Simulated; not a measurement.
# Charge state −1 of H_i (antibonding, by C) in SiC (P6_3mc)

Aim: the structure, spin and electronic states of H_i (antibonding, by C) in SiC (P6_3mc) with charge −1. The model is a cell of 108 host atoms with 1 H put in.

Program: an electronic-structure code. Level of theory: plane-wave PAW DFT, r2SCAN; relaxation and single points of a defect supercell at fixed charge in a uniform background. Results are calculated unless marked as measured.

### 1. Set-up

The cell holds 109 atoms: 54 Si, 54 C and 1 H. Cell: a = 8.959 Å, b = 8.959 Å, c = 14.655 Å, α = 90.0°, β = 90.0°, γ = 120.0°. It derives from SiC (space group P6_3mc). Nearest the centre at fractional (0.491, 0.509, 0.566): H109 at 0.00 Å, C59 at 1.07 Å, Si51 at 1.78 Å, Si101 at 1.79 Å, Si53 at 1.79 Å, C57 at 2.20 Å, C71 at 2.20 Å, C23 at 2.20 Å. The cell carries charge −1.

Screening for the image-charge correction: ε∞ = (7.09, 7.09, 7.35), ε0 = (10.43, 10.43, 10.95), computed on the host (DFPT, PBEsol, on the r2SCAN cell), and a cell off the functional's own equilibrium shifts the ionic part.

The relaxed host is scaled by −3.0 % along all axes; the dielectric constants are those of the unstrained host.

The cell's shortest repeat is 9.0 Å.

### 2. Relaxation, r2SCAN

Each atom starts 0.05 Å or so off its site in a random direction: a symmetric start keeps its symmetry, and would miss off-centre moves and Jahn–Teller distortions. Forces are taken at one point at (¼, ¼, ¼). The cell holds 1 electron more than the neutral one, with a uniform background that keeps it neutral on the whole.

File qm1.relax/input.yaml:

```yaml
crystal:
  lattice:
    - [8.95891508, 0.0, 0.0]
    - [-4.47945754, 7.75864805, 0.0]
    - [0.0, 0.0, 14.65462847]
  atoms:
    - { symbol: Si, position: [0.11111111, 0.22222222, 0.8329854] }
    - { symbol: Si, position: [0.22222222, 0.11111111, 0.3329854] }
    - { symbol: Si, position: [0.22222222, 0.11111111, 0.66650102] }
[... 1 atom line left out ...]
    - { symbol: Si, position: [0.0, 0.0, 0.49972248] }
[... 3 atom lines left out ...]
    - { symbol: C, position: [0.11111111, 0.22222222, 0.70799668] }
[... 1 atom line left out ...]
    - { symbol: C, position: [0.22222222, 0.11111111, 0.54152848] }
[... 2 atom lines left out ...]
    - { symbol: Si, position: [0.22222222, 0.44444444, 0.3329854] }
    - { symbol: Si, position: [0.22222222, 0.44444444, 0.66650102] }
[... 1 atom line left out ...]
    - { symbol: Si, position: [0.0, 0.33333333, 0.49972248] }
[... 3 atom lines left out ...]
    - { symbol: C, position: [0.11111111, 0.55555556, 0.70799668] }
[... 1 atom line left out ...]
    - { symbol: C, position: [0.22222222, 0.44444444, 0.54152848] }
[... 3 atom lines left out ...]
    - { symbol: Si, position: [0.22222222, 0.77777778, 0.66650102] }
[... 1 atom line left out ...]
    - { symbol: Si, position: [0.0, 0.66666667, 0.49972248] }
[... 5 atom lines left out ...]
    - { symbol: C, position: [0.22222222, 0.77777778, 0.54152848] }
[... 1 atom line left out ...]
    - { symbol: Si, position: [0.44444444, 0.22222222, 0.8329854] }
[... 1 atom line left out ...]
    - { symbol: Si, position: [0.55555556, 0.11111111, 0.66650102] }
[... 1 atom line left out ...]
    - { symbol: Si, position: [0.33333333, 0.0, 0.49972248] }
[... 3 atom lines left out ...]
    - { symbol: C, position: [0.44444444, 0.22222222, 0.70799668] }
[... 1 atom line left out ...]
    - { symbol: C, position: [0.55555556, 0.11111111, 0.54152848] }
[... 1 atom line left out ...]
    - { symbol: Si, position: [0.44444444, 0.55555556, 0.8329854] }
    - { symbol: Si, position: [0.55555556, 0.44444444, 0.3329854] }
    - { symbol: Si, position: [0.55555556, 0.44444444, 0.66650102] }
[... 1 atom line left out ...]
    - { symbol: Si, position: [0.33333333, 0.33333333, 0.49972248] }
[... 2 atom lines left out ...]
    - { symbol: C, position: [0.33333333, 0.33333333, 0.37436694] }
    - { symbol: C, position: [0.44444444, 0.55555556, 0.70799668] }
[... 1 atom line left out ...]
    - { symbol: C, position: [0.55555556, 0.44444444, 0.54152848] }
[... 2 atom lines left out ...]
    - { symbol: Si, position: [0.55555556, 0.77777778, 0.3329854] }
    - { symbol: Si, position: [0.55555556, 0.77777778, 0.66650102] }
[... 1 atom line left out ...]
    - { symbol: Si, position: [0.33333333, 0.66666667, 0.49972248] }
[... 2 atom lines left out ...]
    - { symbol: C, position: [0.33333333, 0.66666667, 0.37436694] }
    - { symbol: C, position: [0.44444444, 0.88888889, 0.70799668] }
[... 1 atom line left out ...]
    - { symbol: C, position: [0.55555556, 0.77777778, 0.54152848] }
[... 5 atom lines left out ...]
    - { symbol: Si, position: [0.66666667, 0.0, 0.49972248] }
[... 7 atom lines left out ...]
    - { symbol: Si, position: [0.77777778, 0.55555556, 0.8329854] }
[... 1 atom line left out ...]
    - { symbol: Si, position: [0.88888889, 0.44444444, 0.66650102] }
[... 1 atom line left out ...]
    - { symbol: Si, position: [0.66666667, 0.33333333, 0.49972248] }
[... 2 atom lines left out ...]
    - { symbol: C, position: [0.66666667, 0.33333333, 0.37436694] }
    - { symbol: C, position: [0.77777778, 0.55555556, 0.70799668] }
[... 1 atom line left out ...]
    - { symbol: C, position: [0.88888889, 0.44444444, 0.54152848] }
[... 2 atom lines left out ...]
    - { symbol: Si, position: [0.88888889, 0.77777778, 0.3329854] }
    - { symbol: Si, position: [0.88888889, 0.77777778, 0.66650102] }
[... 1 atom line left out ...]
    - { symbol: Si, position: [0.66666667, 0.66666667, 0.49972248] }
[... 2 atom lines left out ...]
    - { symbol: C, position: [0.66666667, 0.66666667, 0.37436694] }
    - { symbol: C, position: [0.77777778, 0.88888889, 0.70799668] }
[... 1 atom line left out ...]
    - { symbol: C, position: [0.88888889, 0.77777778, 0.54152848] }
[... 1 atom line left out ...]
    - { symbol: H, position: [0.490717, 0.509283, 0.565909] }
  host:
    repeats: [3, 3, 1]
    atoms:
      - { symbol: Si, position: [0.33333333, 0.66666667, 0.8329854] }
      - { symbol: Si, position: [0.66666667, 0.33333333, 0.3329854] }
      # ... 10 more atoms of the perfect host
total_charge: -1
basis:
  ecutwfc: 500
  xc_grid: 2
hamiltonian:
  xc: r2scan
  pseudopotentials: { kind: paw, paw: { folder: soft_1 } }
kpoints:
  mp_grid: { grid: [1, 1, 1], shift: [0.25, 0.25, 0.25] }
scf:
  occupations: { method: fixed }
  max_iter: 80
output:
  forces: true
  charged_corrections:
    epsilon: [7.09, 7.09, 7.35]
    static_epsilon: [10.43, 10.43, 10.95]
    defect_position: [0.490717, 0.509283, 0.565909]
relax:
  f_tol: 0.02
  max_steps: 80
  random_displacement: { amplitude: 0.05, seed: 1861 }
checkpoint:
  write: "../qm1.relax.run"
  compress: false
  write_wavefunctions: true
  write_every: 100000
```

Command:

```console
$ dft run input.yaml --threads 8 --pin off --max-ram 15073MiB --backend cpu --events-out ev --progress --plain --runs-dir out
```

Numbers of over 12 decimals in the logs are rounded to 6 here.

What it wrote:

```text
[... repeated set-up lines and file paths are left out, and long positions are rounded to six places ...]
Engine: dft, aarch64-unknown-linux-gnu
Pseudopotentials: kind: paw
Pseudopotential: Si, paw, valence charge 4, recommended cutoff 500 eV (meta_gga), soft_1/Si.paw
Pseudopotential: C, paw, valence charge 4, recommended cutoff 500 eV (meta_gga), soft_1/C.paw
Pseudopotential: H, paw, valence charge 1, recommended cutoff 500 eV (meta_gga), soft_1/H.paw
Functional definition: r2SCAN
  parameter k0 = 0.174
  parameter k1 = 0.065
  parameter a1 = 4.9479
  exchange = r2scan_x(k0 = k0, k1 = k1, a1 = a1)
  correlation = r2scan_c
Crystal: 109 atoms, lattice volume = 1018.630 Å³
Basis set: ecut = 500 eV, 25889 PW (Γ), exchange–correlation on 144×144×216 points (8 copies of the dense FFT grid, shifted against one another)
Bands: 326, of which v1, the nominal top of the filled ones, is band 217 counted from 1 (216 counted from 0)
Symmetry: 1 space group operations
k-points: 1
Non-local potential: Si, projectors of the file, l = 0: 2, l = 1: 2, l = 2: 1
Non-local potential: C, projectors of the file, l = 0: 2, l = 1: 2, l = 2: 1
Non-local potential: H, projectors of the file, l = 0: 2, l = 1: 1
PAW form: soft (Blöchl's): semilocal exchange-correlation on the pseudo side does not see the compensation charge
PAW frozen core: Si, regenerated for the run's functional (the file was generated under x = pbe(κ = 0.804, μ = 0.219515), c = pbe(β = 0.066725))
PAW frozen core: C, regenerated for the run's functional (the file was generated under x = pbe(κ = 0.804, μ = 0.219515), c = pbe(β = 0.066725))
PAW one-centre angular grid: Si, 302 points (default); XC on 160 Gauss nodes
PAW one-centre angular grid: C, 302 points (default); XC on 219 of its mesh's 2255 points in the sphere
PAW one-centre angular grid: H, 302 points (default); XC on 160 Gauss nodes
Initial density: superposition of atomic densities (chi_scale 0.1, normalization cell, long waves kept (reshape's long-wave potential 0.02 eV rms))
Initial wavefunctions: pseudopotential atomic-orbital guess
Functional: x = r2scan, c = r2scan; τ floored in thin density (d = 2e-4 eV/Å³)
SCF iter   1: F=—  HF=-48190.237953 eV  |F-HF|=—  |Δ(HF+E_count)|=         —  Δρ=1.49e-1  dr2=2.66e2  dr2_τ=3.37e1  ethr=3.10e-3  ⟨swp⟩=5.0  Hψ=1115  notcnv=0  defer=105
preconditioner: auto → Resta (q_TF=auto, 2.367 Å⁻¹)  ε∞=3.8  [insulator: Δε(μ)=0.114 eV  Ē_g=14.571 eV  n_scr=244 (ndim 8)  ℏωp=24.2 eV  f_vac=0.000  ε∞_Penn≈3.8]
SCF iter   2: F=—  HF=-48122.392575 eV  |F-HF|=—  |Δ(HF+E_count)|=    6.78e1  Δρ=5.49e-2  dr2=2.91e1  dr2_τ=2.94e0  ethr=3.10e-3  ⟨swp⟩=3.0  Hψ=690  notcnv=0  defer=105
SCF iter   3: F=—  HF=-48122.846357 eV  |F-HF|=—  |Δ(HF+E_count)|=   4.54e-1  Δρ=1.92e-2  dr2=2.41e0  dr2_τ=9.10e-2  ethr=3.10e-3  ⟨swp⟩=2.0  Hψ=519  notcnv=0  defer=105
SCF iter   4: F=—  HF=-48123.410932 eV  |F-HF|=—  |Δ(HF+E_count)|=   5.65e-1  Δρ=2.78e-3  dr2=9.35e-1  dr2_τ=5.38e-3  ethr=5.56e-4  ⟨swp⟩=4.0  Hψ=443  notcnv=0  defer=107
SCF iter   5: F=—  HF=-48123.371769 eV  |F-HF|=—  |Δ(HF+E_count)|=   3.92e-2  Δρ=1.59e-3  dr2=1.66e-1  dr2_τ=1.76e-3  ethr=2.15e-4  ⟨swp⟩=4.0  Hψ=282  notcnv=0  defer=107
SCF iter   6: F=—  HF=-48123.362583 eV  |F-HF|=—  |Δ(HF+E_count)|=   9.19e-3  Δρ=6.05e-4  dr2=2.62e-2  dr2_τ=1.16e-4  ethr=3.83e-5  ⟨swp⟩=3.0  Hψ=226  notcnv=0  defer=107
SCF iter   7: F=—  HF=-48123.361201 eV  |F-HF|=—  |Δ(HF+E_count)|=   1.38e-3  Δρ=1.80e-4  dr2=1.67e-3  dr2_τ=1.40e-5  ethr=6.04e-6  ⟨swp⟩=3.0  Hψ=361  notcnv=0  defer=107
SCF iter   8: F=—  HF=-48123.361369 eV  |F-HF|=—  |Δ(HF+E_count)|=   1.68e-4  Δρ=4.51e-5  dr2=2.25e-5  dr2_τ=1.08e-6  ethr=3.86e-7  ⟨swp⟩=2.0  Hψ=353  notcnv=0  defer=107
SCF iter   9: F=-48123.361375 eV  HF=-48123.361377 eV  |F-HF|=1.39e-6  |Δ(HF+E_count)|=   7.73e-6  Δρ=1.40e-5  dr2=2.66e-6  dr2_τ=3.25e-7  ethr=2.30e-9  ⟨swp⟩=6.0  Hψ=1070  notcnv=0
SCF 1 converged in 9 iterations: F = -48123.361375 eV  dr2 = 2.66e-6
  greatest PAW one-centre occupation: 0.689 electrons in one spin orbital (limit 2), on the C atom at site 58 (counted from 0), in its partial waves of l = 0
relax step   1: F+E_penalty+E_count = -48123.36137529 eV  Δ(F+E_penalty+E_count) = +0.000e0 eV  max|allowed force component| = 3.390e0 eV/Å  Δτ_max = 0.0000 Å  (9 SCF iters, dr2 threshold 1.00e-5 eV, accepted)
[... the SCF cycles and remarks between the steps are left out from here to the last step ...]
relax step   2: F+E_penalty+E_count = -48126.92017458 eV  Δ(F+E_penalty+E_count) = -3.559e0 eV  max|allowed force component| = 1.578e0 eV/Å  Δτ_max = 0.0869 Å  (7 SCF iters, dr2 threshold 1.00e-4 eV, accepted)
relax step   3: F+E_penalty+E_count = -48127.02610272 eV  Δ(F+E_penalty+E_count) = -1.059e-1 eV  max|allowed force component| = 9.725e0 eV/Å  Δτ_max = 0.2000 Å  (6 SCF iters, dr2 threshold 1.00e-4 eV, accepted)
relax step   4: F+E_penalty+E_count = -48128.02171221 eV  Δ(F+E_penalty+E_count) = -9.956e-1 eV  max|allowed force component| = 1.095e0 eV/Å  Δτ_max = 0.1733 Å  (6 SCF iters, dr2 threshold 1.00e-4 eV, accepted)
relax step   5: F+E_penalty+E_count = -48128.04931215 eV  Δ(F+E_penalty+E_count) = -2.760e-2 eV  max|allowed force component| = 3.134e-1 eV/Å  Δτ_max = 0.0187 Å  (5 SCF iters, dr2 threshold 7.49e-5 eV, accepted)
relax step   6: F+E_penalty+E_count = -48128.05456200 eV  Δ(F+E_penalty+E_count) = -5.250e-3 eV  max|allowed force component| = 2.449e-1 eV/Å  Δτ_max = 0.0383 Å  (5 SCF iters, dr2 threshold 6.14e-6 eV, accepted)
relax step   7: F+E_penalty+E_count = -48128.06213064 eV  Δ(F+E_penalty+E_count) = -7.569e-3 eV  max|allowed force component| = 3.264e-1 eV/Å  Δτ_max = 0.1310 Å  (6 SCF iters, dr2 threshold 4.92e-6 eV, accepted)
relax step   8: F+E_penalty+E_count = -48128.06776157 eV  Δ(F+E_penalty+E_count) = -5.631e-3 eV  max|allowed force component| = 2.538e-1 eV/Å  Δτ_max = 0.0141 Å  (4 SCF iters, dr2 threshold 6.51e-5 eV, accepted)
relax step   9: F+E_penalty+E_count = -48128.07106115 eV  Δ(F+E_penalty+E_count) = -3.300e-3 eV  max|allowed force component| = 1.421e-1 eV/Å  Δτ_max = 0.0708 Å  (5 SCF iters, dr2 threshold 3.89e-5 eV, accepted)
relax step  10: F+E_penalty+E_count = -48128.08140552 eV  Δ(F+E_penalty+E_count) = -1.034e-2 eV  max|allowed force component| = 6.457e-2 eV/Å  Δτ_max = 0.0511 Å  (5 SCF iters, dr2 threshold 6.33e-6 eV, accepted)
relax step  11: F+E_penalty+E_count = -48128.08404142 eV  Δ(F+E_penalty+E_count) = -2.636e-3 eV  max|allowed force component| = 6.763e-2 eV/Å  Δτ_max = 0.0400 Å  (6 SCF iters, dr2 threshold 8.61e-7 eV, accepted)
[...]
relax step  17: F+E_penalty+E_count = -48128.60185558 eV  Δ(F+E_penalty+E_count) = -3.007e-1 eV  max|allowed force component| = 1.954e0 eV/Å  Δτ_max = 0.1943 Å  (5 SCF iters, dr2 threshold 1.00e-4 eV, accepted)
relax step  18: F+E_penalty+E_count = -48129.28219714 eV  Δ(F+E_penalty+E_count) = -6.803e-1 eV  max|allowed force component| = 2.350e0 eV/Å  Δτ_max = 0.1947 Å  (5 SCF iters, dr2 threshold 1.00e-4 eV, accepted)
relax step  19: F+E_penalty+E_count = -48129.90806057 eV  Δ(F+E_penalty+E_count) = -6.259e-1 eV  max|allowed force component| = 2.029e0 eV/Å  Δτ_max = 0.2000 Å  (4 SCF iters, dr2 threshold 1.00e-4 eV, accepted)
relax step  20: F+E_penalty+E_count = -48130.57203285 eV  Δ(F+E_penalty+E_count) = -6.640e-1 eV  max|allowed force component| = 1.030e0 eV/Å  Δτ_max = 0.2000 Å  (5 SCF iters, dr2 threshold 1.00e-4 eV, accepted)
relax step  21: F+E_penalty+E_count = -48130.70534725 eV  Δ(F+E_penalty+E_count) = -1.333e-1 eV  max|allowed force component| = 1.303e-1 eV/Å  Δτ_max = 0.1485 Å  (4 SCF iters, dr2 threshold 1.00e-4 eV, accepted)
relax step  22: F+E_penalty+E_count = -48130.70230442 eV  Δ(F+E_penalty+E_count) = +3.043e-3 eV  max|allowed force component| = 1.704e-1 eV/Å  Δτ_max = 0.0109 Å  (5 SCF iters, dr2 threshold 1.06e-6 eV, rejected (line search))
relax step  23: F+E_penalty+E_count = -48130.70825357 eV  Δ(F+E_penalty+E_count) = -2.906e-3 eV  max|allowed force component| = 4.664e-2 eV/Å  Δτ_max = 0.0053 Å  (5 SCF iters, accepted)
relax step  24: F+E_penalty+E_count = -48130.70805143 eV  Δ(F+E_penalty+E_count) = +2.021e-4 eV  max|allowed force component| = 4.474e-2 eV/Å  Δτ_max = 0.0058 Å  (5 SCF iters, rejected (line search))
SCF iter   1: F=—  HF=-48130.708552 eV  |F-HF|=—  |Δ(HF+E_count)|=         —  Δρ=3.61e-4  dr2=1.19e-3  dr2_τ=1.29e-3  ethr=2.87e-6  ⟨swp⟩=5.0  Hψ=622  notcnv=0  defer=107
SCF iter   2: F=—  HF=-48130.708438 eV  |F-HF|=—  |Δ(HF+E_count)|=   1.14e-4  Δρ=2.05e-4  dr2=3.57e-4  dr2_τ=2.20e-6  ethr=2.74e-7  ⟨swp⟩=2.0  Hψ=404  notcnv=0  defer=107
SCF iter   3: F=—  HF=-48130.708369 eV  |F-HF|=—  |Δ(HF+E_count)|=   6.82e-5  Δρ=2.37e-5  dr2=2.96e-6  dr2_τ=2.72e-7  ethr=8.22e-8  ⟨swp⟩=2.0  Hψ=411  notcnv=0  defer=107
SCF iter   4: F=—  HF=-48130.708558 eV  |F-HF|=—  |Δ(HF+E_count)|=   1.88e-4  Δρ=7.11e-6  dr2=2.98e-7  dr2_τ=1.46e-8  ethr=6.83e-10  ⟨swp⟩=2.0  Hψ=438  notcnv=0  defer=107
SCF iter   5: F=-48130.708558 eV  HF=-48130.708558 eV  |F-HF|=1.29e-9  |Δ(HF+E_count)|=   2.43e-7  Δρ=1.05e-6  dr2=1.07e-8  dr2_τ=1.61e-9  ethr=2.30e-11  ⟨swp⟩=4.0  Hψ=928  notcnv=0
SCF 25 converged in 5 iterations: F = -48130.708558 eV  dr2 = 1.07e-8
relax step  25: F+E_penalty+E_count = -48130.70855782 eV  Δ(F+E_penalty+E_count) = -3.043e-4 eV  max|allowed force component| = 9.657e-3 eV/Å  Δτ_max = 0.0028 Å  (5 SCF iters, accepted)
NSCF: frozen V_eff on 1 k-points
the band table was solved once a step of the walk had ended and its energy, with any forces and stress, was formed, with the checks that follow a solve (1692 applications of the Hamiltonian). They found nothing against the state; [...]
iter 1 solved again at ethr=2.48e-12 eV; its pass at ethr=3.10e-3 eV (dr2=1.08e-8 eV) is discarded
SCF iter   1: F=—  HF=-48130.708558 eV  |F-HF|=—  |Δ(HF+E_count)|=         —  Δρ=1.05e-6  dr2=1.07e-8  dr2_τ=1.61e-9  ethr=2.48e-12  ⟨swp⟩=2.0  Hψ=1122  notcnv=0
SCF iter   2: F=-48130.708558 eV  HF=-48130.708558 eV  |F-HF|=1.50e-9  |Δ(HF+E_count)|=   1.01e-9  Δρ=5.09e-7  dr2=1.82e-9  dr2_τ=1.13e-10  ethr=2.47e-12  ⟨swp⟩=3.0  Hψ=714  notcnv=0
SCF 26 converged in 2 iterations: F = -48130.708558 eV  dr2 = 1.82e-9
NSCF: frozen V_eff on 1 k-points
the band table was solved once a step of the walk had ended and its energy, with any forces and stress, was formed, with the checks that follow a solve (1059 applications of the Hamiltonian). They found nothing against the state; [...]
SCF converged after 2 iterations
Free energy (F): -48130.708558 eV
Harris-Foulkes:  -48130.708558 eV  (|F-HF|=1.50e-9)
Internal energy: -48130.708558 eV  (E = F + TS)
E sigma→0 (E₀):  -48130.708558 eV
Fermi energy:    11.118911 eV
--- Per-component energies (eV) ---
  E_band       = 1791.984696
  E_kinetic    = 7533.487209
  E_local      = -4822.776100  (includes V_loc(G=0)·N_el)
  E_nonlocal   = 2442.450254
  E_hartree    = 1697.289430
  E_xc         = -5597.507517
  E_vxc        = -6527.364382  (∫ρ·V_xc dr)
  E_paw        = -33499.172473  (= ΣΔE_a)
  E_vpaw       = -530.976467  (= ΣTr[D̂ρ^β])
  E_aug_tail   = 0.000675  (compensation charges beyond the density's cutoff)
  E_vtau       = 302.584641  (kinetic-family band-sum trace: ∫τ·v_τ [+ j·A + Jᵃ·Aᵃ] dr)
  E_ewald      = -15879.014859
  E_core_change = -5.465177  (= ΣΔE_core)
  E_smearing   = -0.000000  (= −TS)
  E_closure    = -0.000000  (closes the sum)
  E_deformation_potential = -19.841765  (in the stress; not in F)
  Σ components = -48130.708558   (vs F -48130.708558, Δ=0.00e0)
--- Forces (eV/Å), atoms counted from 1 ---
  atom   1  Si     0.00041865     0.00048111     0.00286286
  atom   2  Si    -0.00092142    -0.00048466     0.00045861
  [... 12 atoms left out ...]
  atom  15  Si    -0.00017386     0.00126484    -0.00292031
  [... 7 atoms left out ...]
  atom  23  C      0.00195901    -0.00018717     0.00285672
  [... 27 atoms left out ...]
  atom  51  Si    -0.00373506    -0.00245345     0.00071647
  [... 1 atom left out ...]
  atom  53  Si     0.00122799     0.00203366    -0.00314297
  [... 3 atoms left out ...]
  atom  57  C     -0.00082317     0.00100429     0.00055202
  [... 1 atom left out ...]
  atom  59  C      0.00268363     0.00425669    -0.00794802
  [... 3 atoms left out ...]
  atom  63  Si     0.00093717     0.00013436    -0.00302480
  [... 7 atoms left out ...]
  atom  71  C      0.00012586     0.00102041     0.00197027
  [... 29 atoms left out ...]
  atom 101  Si     0.00118204    -0.00143214    -0.00221376
  [... 7 atoms left out ...]
  atom 109  H      0.00976873     0.00158812     0.00847363
  max |Σ_I F_I| component: 6.45e-2 eV/Å
--- Charged-cell corrections in eV (Makov–Payne, q = -1.000 e, ε = [10.430, 10.430, 10.950]) ---
  F (periodic)     = -48130.708558  (uncorrected; the corrections below are reported, never added to it)
  E_corr1          = +0.171673  (monopole, q²α_M/2ε̄L, of the cell on which ε is isotropic)
  F Makov-Payne    = -48130.536885  (F + E_corr1; no measured alignment; for a localised charge, not one spread in a band: unchecked)
  no potential alignment in this run, which stands beside a crystal: run the host's input off dft write-host-input, and read the two finished runs by dft place-levels (neither reads a slab, a wire or a sheet, whose cell leaves a vacuum)
--- Band table (eV) ---
  k-point 0: bands = ["-5.9998", "-5.6842", "-5.4796", "-5.4667", [... 318 left out ...] "20.0252", "20.0619", "20.0781", "20.0989"]
--- Relaxed structure (25 steps of the walk, 23 accepted, 0 SCFs on fresh bases) ---
  F+E_penalty+E_count = -48130.70855782 eV   max|allowed force component| = 9.657e-3 eV/Å
  atoms:
    - { symbol: Si, position: [0.111949, 0.222037, 0.832796] }
    - { symbol: Si, position: [0.223804, 0.113768, 0.333353] }
    [... 12 atoms left out ...]
    - { symbol: Si, position: [0.227512, 0.441265, 0.664397] }
    [... 7 atoms left out ...]
    - { symbol: C, position: [0.220851, 0.448081, 0.538784] }
    [... 27 atoms left out ...]
    - { symbol: Si, position: [0.548874, 0.441177, 0.664235] }
    [... 1 atom left out ...]
    - { symbol: Si, position: [0.334439, 0.334391, 0.504121] }
    [... 3 atoms left out ...]
    - { symbol: C, position: [0.448500, 0.561441, 0.709792] }
    [... 1 atom left out ...]
    - { symbol: C, position: [0.562301, 0.448083, 0.538527] }
    [... 3 atoms left out ...]
    - { symbol: Si, position: [0.557202, 0.778897, 0.666069] }
    [... 7 atoms left out ...]
    - { symbol: C, position: [0.556552, 0.778728, 0.540717] }
    [... 29 atoms left out ...]
    - { symbol: Si, position: [0.668405, 0.668293, 0.498749] }
    [... 7 atoms left out ...]
    - { symbol: H, position: [0.334390, 0.334188, 0.624004] }
```

Run time: 8.5 min. Hardware: 8 threads of Arm Neoverse N1, shared host; peak memory 2.9 GiB.

(Part 1 of 2 ends here.)

[Logs are printed without paths, hosts, clocks, repeated set-up lines and the standing remarks that a program may print on its own settings, such as how far it seeks lower states.]

[Hosts, paths, dates, database ids (printed as entryN), source tags and the programs' standing remarks are cut or masked in the printed files.]

[A defect's name tells the site on which it was built; relaxed atoms can leave that site.]

[For some hosts the program warned that the k-mesh of the response run may be too coarse for force constants and the static dielectric constant; such warnings are not shown here.]
